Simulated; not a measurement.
# FeClO: the spin model worked by hand

Task: from a short table of exchange couplings for FeClO, derive the molecular field and what follows from it.

Calculated with an electronic-structure code; LDA with U = 2.7 eV on Fe d; plane-wave spin-polarised DFT, collinear, default PAW files, exchange couplings from one run's states.

The database entry behind the starting cell differs from later determinations by our own check (an axis about 3.3 % short against later determinations), so it need not match the best structure at ambient conditions.

In doubt: warnings of the run leave room for a lower electronic state (in some of the runs), so energies may not be the lowest and differences between runs may mislead; couplings from runs with rigid moments are approximate, which bears on exchange couplings and what follows from them.

## (1) Set-up

The structure is orthorhombic, space group Pmmn (No. 59). The conventional cell has a = 3.300 Å, b = 3.750 Å, c = 7.650 Å, α = 90.00°, β = 90.00°, γ = 90.00°. Nearest to Fe lie 4 O at 1.88 to 2.15 Å and 2 Cl at 2.29 Å. Cl has 2 Fe at 2.29 Å nearest. Nearest to O lie 4 Fe at 1.88 to 2.15 Å. Farther neighbours and most contacts between anions are not listed.

## (2) Given

input.yaml

```yaml
crystal:
  lattice:
    - [6.6, 0.0, 0.0]
    - [3.3, 3.75, 0.0]
    - [0.0, 0.0, 7.65]
  atoms:
    - { symbol: Fe, position: [0.75, 0.5, 0.097], spin: 3.5 }
    - { symbol: Fe, position: [0.25, 0.5, 0.097], spin: -3.5 }
    - { symbol: Fe, position: [0.25, 0.0, 0.903], spin: 3.5 }
    - { symbol: Fe, position: [0.75, 0.0, 0.903], spin: -3.5 }
    - { symbol: Cl, position: [0.0, 0.5, 0.305] }
    - { symbol: Cl, position: [0.5, 0.5, 0.305] }
    - { symbol: Cl, position: [0.0, 0.0, 0.695] }
    - { symbol: Cl, position: [0.5, 0.0, 0.695] }
    - { symbol: O, position: [0.0, 0.5, 0.917] }
    - { symbol: O, position: [0.5, 0.5, 0.917] }
    - { symbol: O, position: [0.0, 0.0, 0.083] }
    - { symbol: O, position: [0.5, 0.0, 0.083] }
magnetization:
  spin_polarized: true
kpoints:
  mp_grid: { grid: [5, 6, 3] }
  band_path:
    path:
      - [0.0, 0.0, 0.0]
      - [0.0, 0.0, 0.5]
      - [-0.5, 0.0, 0.5]
      - [-0.5, 0.0, 0.0]
      - [0.0, 0.0, 0.0]
      - [0.0, 0.5, 0.0]
      - [0.0, 0.5, 0.5]
    npoints: 11
hamiltonian:
  xc: lda
  hubbard:
    sites: [{ species: Fe, l: d, u_eff: 2.7, starting_ns: occupation_matrices }]
    projectors: ortho-atomic
scf:
  occupations: { method: fermi_dirac, width: 0.1 }
  lower_state_search: "off"
output:
  write_bands: true
  eigenstates:
    nscf_kmesh: { grid: [4, 8, 4] }
    top_band: c116
    exchange_couplings: { magnetic: [{ species: Fe }], moments: constrained }
checkpoint:
  read: ground.run
```

Launch:

```bash
> dft run input.yaml --threads 4 --pin off --max-ram 8192MiB --backend cpu --events-out ev --progress --plain --runs-dir out
```

Numbers of over 12 decimals in the logs are rounded to 6 here.

Output:

```text
[...]
k-point 0 ↑: bands = [... 54 lower, 5.0107, 5.2686, 5.4681, 5.6390, 6.8771, 7.1620, 7.1901, 7.3863, ... 16 higher]
  k-point 1 ↑: bands = [... 54 lower, 4.9929, 5.1175, 5.3889, 5.6570, 6.8535, 7.1510, 7.2183, 7.4072, ... 16 higher]
  k-point 2 ↑: bands = [... 54 lower, 5.3129, 5.4575, 5.5484, 5.6333, 6.9378, 7.1376, 7.1981, 7.3052, ... 16 higher]
  k-point 31 ↓: bands = [... 54 lower, 5.1924, 5.2691, 5.5594, 5.5855, 6.9039, 7.0377, 7.2416, 7.3063, ... 16 higher]
Occupation matrices written to <dir>
[key lines of the parts left out:]
SCF converged after 20 iterations
Magnetization: -0.0000 μB (58.0000 up, 58.0000 down)
Free energy (F): -24071.640088 eV
Fermi energy:    6.341803 eV
```

Run time: 26 min. Hardware: 4 threads of Arm Neoverse V2, shared host; peak memory 2.7 GiB.

This run about the antiferromagnetic state, at constrained moments, gave the couplings below. The convention is E = −Σ J_ij e_i·e_j over ordered pairs of unit vectors, so every pair counts twice and J > 0 favours parallel moments. The Fe atoms that carry the moments see the same couplings, so one of them stands for all; s is +1 for neighbours whose moment is parallel in this state and −1 for opposed ones.

| distance (Å) | neighbours z | s | J (meV) |
| --- | --- | --- | --- |
| 2.91 | 2 | +1 | -2.62 |
| 2.91 | 2 | -1 | -2.49 |
| 3.30 | 2 | -1 | -10.3 |
| 3.75 | 2 | -1 | -27.8 |

Shells beyond 3.75 Å are left out: from this cut on the running sum stays, over the next shells, within 2.5 % of the sum out to 10.1 Å, so closeness to the program's value is partly built in; the exercise shows the formula.

## (3) Mean-field temperature

Replace the neighbours of one spin by their thermal mean, ⟨e_j⟩ = s_j m ẑ. Since each pair enters the energy twice, the spin feels E = −h e_z with h = 2 J₀ m and J₀ = Σ z s J. A classical unit vector in this field has m = L(h/k_BT), and the Langevin function starts as L(x) ≈ x/3. A solution with m ≠ 0 first appears where 2 J₀/(3 k_BT) = 1.

| distance (Å) | z × s × J | term (meV) | running J₀ (meV) | 2 J₀/3k_B (K) |
| --- | --- | --- | --- | --- |
| 2.91 | 2 × (+1) × (-2.62) | -5.24 | -5.24 | -40.5 |
| 2.91 | 2 × (-1) × (-2.49) | 4.98 | -0.260 | -2.01 |
| 3.30 | 2 × (-1) × (-10.3) | 20.6 | 20.3 | 157 |
| 3.75 | 2 × (-1) × (-27.8) | 55.6 | 75.9 | 588 |

With k_B = 0.08617 meV/K: T = 2 × 75.94 / (3 × 0.08617) = 588 K. The program, summing all shells, gives 581 K.

## (4) Energies of other orders

The energy of a collinear order is −Σ z s J a spin, with the signs s of that order. Summed by program over every pair out to 10.1 Å, against the free energies of self-consistent runs at a smearing of 0.1 eV (meV a magnetic atom, above «antiferro q=(1/2,1/2,0) +−+−»; q in fractions of the reciprocal vectors of the smallest cell):

| typed order | from the couplings | self-consistent | largest moment (μB) |
| --- | --- | --- | --- |
| antiferro q=(1/2,0,0) +−+− | 110 | 113 | 3.46 |
| ferro ++ | 171 | 180 | 3.43 |
| antiferro +− | 139 | 184 | 3.47 |

## (5) What came out

```yaml
j0_from_the_table: 75.9 meV
mean_field_temperature_by_hand: 588 K
mean_field_temperature_of_the_program: 581 K
```

What this shows: The table gives J₀ = 75.9 meV and a mean-field temperature of 588 K, 1.2 % from the program's value. Summed by distance, the neighbours at 3.75 Å support the order most, with 55.6 meV. The negative terms, 1 of 4, work against the order and lower J₀ by 5.24 meV together. The couplings miss the energies of the other orders by up to 25 %; leaving out the last 1 Å of pairs moves the sums by up to 0.715 meV. Couplings as large as those listed do not join the spins in all three directions, so the real order hangs on weaker ones, and an isotropic model of layers or chains alone would not order above 0 K. Fluctuations lower the estimate: 172 K by Tyablikov, against 581 K in mean field.

To bear in mind: Couplings at another state differ pair by pair by 30 % of their summed size (both at rigid moments); this tests the other formula, not the couplings tabled. In sibling runs with other settings (the kind of rotation and strain; 6 of 6 at rigid moments) the mean-field temperature, where this order stays the lowest by its couplings, runs from 644 to 835 K. This exercise is set only for crystals whose listed pairs give the program's mean-field value within 4 %, so that agreement is no test of the method. Temperatures are for classical spins of fixed length. The cell is a database entry; whether it is the phase that this substance takes at low temperature was not checked, so the results belong to this structure alone. Left out of this account: 5 Monte Carlo runs that failed a check (kept pairs that miss the full mean field or do not join the spins in all directions, a cold end out of equilibrium, or a doubtful anisotropy). The program's own search for lower states was off in the run that this rests on.

[Logs and program files are shortened in this print: banners, set-up blocks, solver, clock and traceback lines can be left out without a mark of their own.]

[Logs are printed without paths, hosts, clocks, repeated set-up lines and the standing remarks that a program may print on its own settings, such as how far it seeks lower states.]

[Hosts, paths, dates, database ids (printed as entryN), source tags and the programs' standing remarks are cut or masked in the printed files.]

[Where a cell is said to come from a database of computed structures, the database is the Materials Project.]
